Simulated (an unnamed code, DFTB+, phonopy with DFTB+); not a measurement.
# N (P6_3/mmc): a ladder of cost for phonons, part 2 of 6

Aim: how near do cheap force models come to DFT for the phonons of N (P6_3/mmc)?

unnamed code; DFT LDA, scalar-relativistic, plane waves, PAW (first level; the others are named where they enter).

So far. Step 2 (A probe with smearing): A gap of 6.9 eV opens on this mesh, so the crystal is taken as an insulator; the start stands at -2.3 GPa.

### 5. Relaxing the cell and atoms

The search is taken up again from its last cell.

The input, input.yaml:

```yaml
crystal:
  lattice:
    - [3.5367202533, 2.5e-09, 0.0]
    - [-1.7683601288, 3.0628895842, 0.0]
    - [0.0, 0.0, 6.8065254982]
  atoms:
    - { symbol: "N", position: [0.3333333333, 0.6666666667, 0.3303669312] }
    - { symbol: "N", position: [0.3333333333, 0.6666666667, 0.1696330688] }
    - { symbol: "N", position: [0.6666666667, 0.3333333333, 0.8303669312] }
    - { symbol: "N", position: [0.6666666667, 0.3333333333, 0.6696330688] }
kpoints:
  mp_grid: { grid: [6, 6, 4] }
hamiltonian:
  xc: lda
scf:
  occupations: { method: gaussian, width: 0.02 }
output:
  forces: true
  stress: true
  eigenvalues: true
  write_density: true
  write_potential: true
  elf: true
  volumetric_format: npy
relax:
  adjacent_minimum: "off"
  f_tol: 0.005
  max_steps: 80
  cell: { stress_tol: 0.05 }
```

Command:

```sh
> dft run input.yaml --threads 2 --pin off --max-ram 5120MiB --backend cpu --events-out ev --progress --plain --runs-dir out
```

Numbers of over 12 decimals in the logs are rounded to 6 here.

The program printed:

```text
[...]
Crystal: 4 atoms, lattice volume = 73.732 Å³
Basis set: ecut = 420 eV, 1445 PW (Γ)
Bands: 14, of which v1, the nominal top of the filled ones, is band 10 counted from 1 (9 counted from 0)
Symmetry: 24 space group operations
[...]
k-points: 21 of 144
[...]
SCF iter   1: F=—  HF=-1494.518467 eV  |F-HF|=—  |Δ(HF+E_count)|=         —  Δρ=7.38e-3  dr2=4.38e-2  ethr=1.77e-3  ⟨swp⟩=5.4  Hψ=1604  notcnv=0
[...]
SCF iter   6: F=-1494.504171 eV  HF=-1494.504171 eV  |F-HF|=1.07e-9  |Δ(HF+E_count)|=   2.37e-8  Δρ=2.24e-6  dr2=1.96e-9  ethr=1.72e-10  ⟨swp⟩=5.9  Hψ=1757  notcnv=0
SCF 1 converged in 6 iterations: F = -1494.504171 eV  dr2 = 1.96e-9
[...]
relax step   1: F+E_penalty+E_count = -1494.50417061 eV  Δ(F+E_penalty+E_count) = +0.000e0 eV  max|allowed force component| = 4.911e-3 eV/Å  Δτ_max = 0.0000 Å  P = +0.002 GPa  Ω = 73.732 Å³  (6 SCF iters, dr2 threshold 1.00e-7 eV, accepted)
[...]
SCF 2 converged in 3 iterations: F = -1494.504171 eV  dr2 = 2.45e-11
relax step   2: F+E_penalty+E_count = -1494.50417061 eV  Δ(F+E_penalty+E_count) = -3.727e-10 eV  max|allowed force component| = 4.844e-3 eV/Å  Δτ_max = 0.0000 Å  P = +0.002 GPa  Ω = 73.732 Å³  stress off target by 4.27e-2 GPa  SCF on the basis re-selected at this cell (its energy is not comparable with the rows above)  (3 SCF iters)
basis re-selected at this cell: Δ(F+E_penalty+E_count) = -3.727e-10 eV, ΔP = -0.000 GPa vs the last step (what re-selecting the basis moved, of the pressure what is left beyond the Pulay correction that the steps carried, after the strain that the cell walked since its last selection, with what the two solves' SCF thresholds leave and, on support functions, any second-order correction that the steps lacked; it is no  [...]
SCF converged after 3 iterations
Free energy (F): -1494.504171 eV
[...]
Internal energy: -1494.504171 eV  (E = F + TS)
E sigma→0 (E₀):  -1494.504171 eV
Fermi energy:    -1.094630 eV
[...]
--- Forces (eV/Å), atoms counted from 1 ---
  atom   1  N      0.00000000     0.00000000     0.00484383
  atom   2  N      0.00000000     0.00000000    -0.00484383
  atom   3  N      0.00000000    -0.00000000     0.00484383
  atom   4  N     -0.00000000    -0.00000000    -0.00484383
  max |Σ_I F_I| component: 1.73e-18 eV/Å
--- Stress (GPa, compression-positive) ---
       -0.018976      -0.000000      -0.000000
        0.000000      -0.018976       0.000000
       -0.000000       0.000000       0.042678
  P = ⅓ Tr σ = 0.0016 GPa (0.016 kbar)
--- Band table (eV; the first three rows and the last of 21) ---
  k-point 0: bands = [... 6 lower, -6.1867, -6.0610, -6.0610, -4.2873, 3.5716, 3.5716, 4.1060, 4.1060]
  k-point 1: bands = [... 6 lower, -6.0798, -6.0798, -5.8203, -4.5011, 3.6465, 3.6465, 4.0249, 4.0249]
  k-point 2: bands = [... 6 lower, -6.1246, -6.1246, -5.0747, -5.0747, 3.8318, 3.8318, 3.8318, 3.8318]
  k-point 20: bands = [... 6 lower, -6.6314, -6.6314, -4.9038, -4.9038, 2.8806, 2.8806, 3.1185, 3.1185]
--- Relaxed structure (1 steps of the walk, 1 accepted, 1 SCFs on fresh bases) ---
[...]
cell:  # Å, volume = 73.7323 Å³
    - [3.536720, 2.4913030482115615e-9, 0.0]
    - [-1.768360, 3.062890, 0.0]
    - [0.0, 0.0, 6.8065254982]
  atoms:
    - { symbol: N, position: [0.333333, 0.666667, 0.3303669312] }
    - { symbol: N, position: [0.333333, 0.666667, 0.169633] }
    - { symbol: N, position: [0.666667, 0.333333, 0.8303669312] }
    - { symbol: N, position: [0.666667, 0.333333, 0.6696330688] }
```

The job ended after 1.2 s (2 threads of AMD EPYC 9R45, shared host; peak memory 0.38 GiB).

Little changed from the start: no atom moved by 0.005 Å and no cell edge by 0.1 %.

Worked out from the results:

| Quantity | Value |
| --- | --- |
| pressure | 0.001575 GPa |

### 6. Tight relaxation

Linear response wants forces and stress near zero, so the relaxation is tightened. Mesh or smearing change with it, which can move the cell a little.

input.yaml, the sections that differ from step 5:

```yaml
scf:
  occupations: { method: fixed }
output:
  forces: true
  stress: true
  eigenvalues: true
relax:
  adjacent_minimum: "off"
  f_tol: 0.001
  max_steps: 60
  cell: { stress_tol: 0.01 }
# crystal, kpoints, hamiltonian: as in step 5
```

The program printed:

```text
[...]
Crystal: 4 atoms, lattice volume = 73.732 Å³
Basis set: ecut = 420 eV, 1445 PW (Γ)
Bands: 14, of which v1, the nominal top of the filled ones, is band 10 counted from 1 (9 counted from 0)
Symmetry: 24 space group operations
[...]
k-points: 21 of 144
[...]
SCF iter   1: F=—  HF=-1494.518467 eV  |F-HF|=—  |Δ(HF+E_count)|=         —  Δρ=7.38e-3  dr2=4.38e-2  ethr=1.77e-3  ⟨swp⟩=3.4  Hψ=1384  notcnv=0  defer=23
[...]
SCF iter   6: F=-1494.504171 eV  HF=-1494.504171 eV  |F-HF|=1.89e-9  |Δ(HF+E_count)|=   2.29e-8  Δρ=2.87e-6  dr2=3.42e-9  ethr=1.93e-10  ⟨swp⟩=3.2  Hψ=1339  notcnv=0
SCF 1 converged in 6 iterations: F = -1494.504171 eV  dr2 = 3.42e-9
[...]
relax step   1: F+E_penalty+E_count = -1494.50417061 eV  Δ(F+E_penalty+E_count) = +0.000e0 eV  max|allowed force component| = 4.940e-3 eV/Å  Δτ_max = 0.0000 Å  P = +0.002 GPa  Ω = 73.732 Å³  (6 SCF iters, dr2 threshold 1.00e-7 eV, accepted)
[...]
relax step   2: F+E_penalty+E_count = -1494.50461842 eV  Δ(F+E_penalty+E_count) = -4.478e-4 eV  max|allowed force component| = 1.975e-4 eV/Å  Δτ_max = 0.0017 Å  P = -0.008 GPa  Ω = 73.682 Å³  energy of the carried Pulay correction = +1.983e-4 eV  (4 SCF iters, dr2 threshold 5.40e-8 eV, accepted)
[...]
relax step   5: F+E_penalty+E_count = -1494.50555113 eV  Δ(F+E_penalty+E_count) = -8.912e-6 eV  max|allowed force component| = 1.470e-3 eV/Å  Δτ_max = 0.0000 Å  P = +0.002 GPa  Ω = 73.498 Å³  energy of the carried Pulay correction = +9.210e-4 eV  (3 SCF iters, dr2 threshold 2.93e-9 eV, accepted)
[...]
relax step  10: F+E_penalty+E_count = -1494.50381605 eV  Δ(F+E_penalty+E_count) = -4.226e-5 eV  max|allowed force component| = 2.193e-5 eV/Å  Δτ_max = 0.0000 Å  P = -0.002 GPa  Ω = 73.458 Å³  energy of the carried Pulay correction = +3.136e-5 eV  (5 SCF iters, accepted)
[...]
relax step  13: F+E_penalty+E_count = -1494.50393635 eV  Δ(F+E_penalty+E_count) = -7.236e-5 eV  max|allowed force component| = 1.105e-4 eV/Å  Δτ_max = 0.0000 Å  P = +0.002 GPa  Ω = 73.433 Å³  stress off target by 7.96e-3 GPa  SCF on the basis re-selected at this cell (its energy is not comparable with the rows above)  (5 SCF iters)
[...]
SCF converged after 5 iterations
Free energy (F): -1494.503936 eV
[...]
Internal energy: -1494.503936 eV  (E = F + TS)
E sigma→0 (E₀):  -1494.503936 eV
Fermi energy:    -4.290414 eV
[...]
--- Forces (eV/Å), atoms counted from 1 ---
  atom   1  N     -0.00000000    -0.00000000     0.00011053
  atom   2  N      0.00000000    -0.00000000    -0.00011053
  atom   3  N     -0.00000000     0.00000000     0.00011053
  atom   4  N      0.00000000     0.00000000    -0.00011053
  max |Σ_I F_I| component: 8.67e-19 eV/Å
--- Stress (GPa, compression-positive) ---
        0.006356       0.000000      -0.000000
        0.000000       0.006356      -0.000000
       -0.000000      -0.000000      -0.007956
  P = ⅓ Tr σ = 0.0016 GPa (0.016 kbar)
--- Band table (eV; the first three rows and the last of 21) ---
  k-point 0: bands = [... 6 lower, -6.1509, -6.0318, -6.0318, -4.2904, 3.6177, 3.6177, 4.1313, 4.1313]
  k-point 1: bands = [... 6 lower, -6.0496, -6.0496, -5.8100, -4.5041, 3.6896, 3.6896, 4.0528, 4.0528]
  k-point 2: bands = [... 6 lower, -6.0923, -6.0923, -5.0725, -5.0725, 3.8676, 3.8676, 3.8676, 3.8676]
  k-point 20: bands = [... 6 lower, -6.6244, -6.6244, -4.8755, -4.8755, 2.8931, 2.8931, 3.1230, 3.1230]
--- Relaxed structure (10 steps of the walk, 9 accepted, 3 SCFs on fresh bases) ---
[...]
cell:  # Å, volume = 73.4329 Å³
    - [3.518676, 2.4785924065826237e-9, 0]
    - [-1.759338, 3.047263, 0]
    - [-1.3581401440522005e-19, 0, 6.848592]
  atoms:
    - { symbol: N, position: [0.333333, 0.666667, 0.329876] }
    - { symbol: N, position: [0.333333, 0.666667, 0.170124] }
    - { symbol: N, position: [0.666667, 0.333333, 0.829876] }
    - { symbol: N, position: [0.666667, 0.333333, 0.670124] }
```

The job ended after 2.1 s (2 threads; peak memory 0.37 GiB; 3.9 s of CPU time).

Step by step:

```
step  energy less that of the first step (eV)  largest force component (eV/Å)  pressure (GPa)  volume (Å³)
   1                                   0.0000                          0.0049            0.00        73.73
   2                                  -0.0004                          0.0002           -0.01        73.68
   3                                  -0.0013                          0.0123            0.02        73.51
   4                                  -0.0014                          0.0068           -0.01        73.50
   5                                  -0.0014                          0.0015            0.00        73.50
   6                                  -0.0014                          0.0000            0.00        73.50
  7*                                   0.0004                          0.0026           -0.01        73.50
   8                                   0.0004                          0.0025            0.00        73.47
   9                                   0.0003                          0.0102           -0.02        73.44
  10                                   0.0004                          0.0000            0.00        73.46
 11*                                   0.0003                          0.0006           -0.01        73.46
  12                                   0.0003                          0.0005            0.00        73.43
 13*                                   0.0002                          0.0001            0.00        73.43
```

Relaxation steps marked * repeat the geometry before them on a plane-wave basis chosen anew for their cell, so energy and pressure can jump there. Relaxation step 9 was tried and not accepted.

The run keeps the 24 symmetry operations that it works with, so distortions that break them were not tested.

```
conventional cell, symmetrised  before  after  change
                         a (Å)   3.537  3.519  -0.5 %
                         b (Å)   3.537  3.519  -0.5 %
                         c (Å)   6.807  6.849  +0.6 %
              volume (Å³/atom)   18.43  18.36  -0.4 %
```

Final coordinates:

```xyz
4
Lattice="3.5187 0.0000 0.0000 -1.7593 3.0473 0.0000 0.0000 0.0000 6.8486" Properties=species:S:1:pos:R:3 pbc="T T T"
N     0.0000    2.0315    2.2592
N     0.0000    2.0315    1.1651
N     1.7593    1.0158    5.6835
N     1.7593    1.0158    4.5894
```

Worked out from the results:

| Item | Value |
| --- | --- |
| pressure | 0.001585 GPa |
| gap on the k-mesh | 6.403 eV |
| volume per atom | 18.36 Å³ |

The pressure is down to 0.002 GPa, small enough for phonons.

(Part 2 of 6 ends here.)

[Host names and launcher messages were left out of these logs when they were recorded.]

[Logs are printed without paths, hosts, clocks, repeated set-up lines and the standing remarks that a program may print on its own settings, such as how far it seeks lower states.]

[Hosts, paths, dates, database ids (printed as entryN), source tags and the programs' standing remarks are cut or masked in the printed files.]
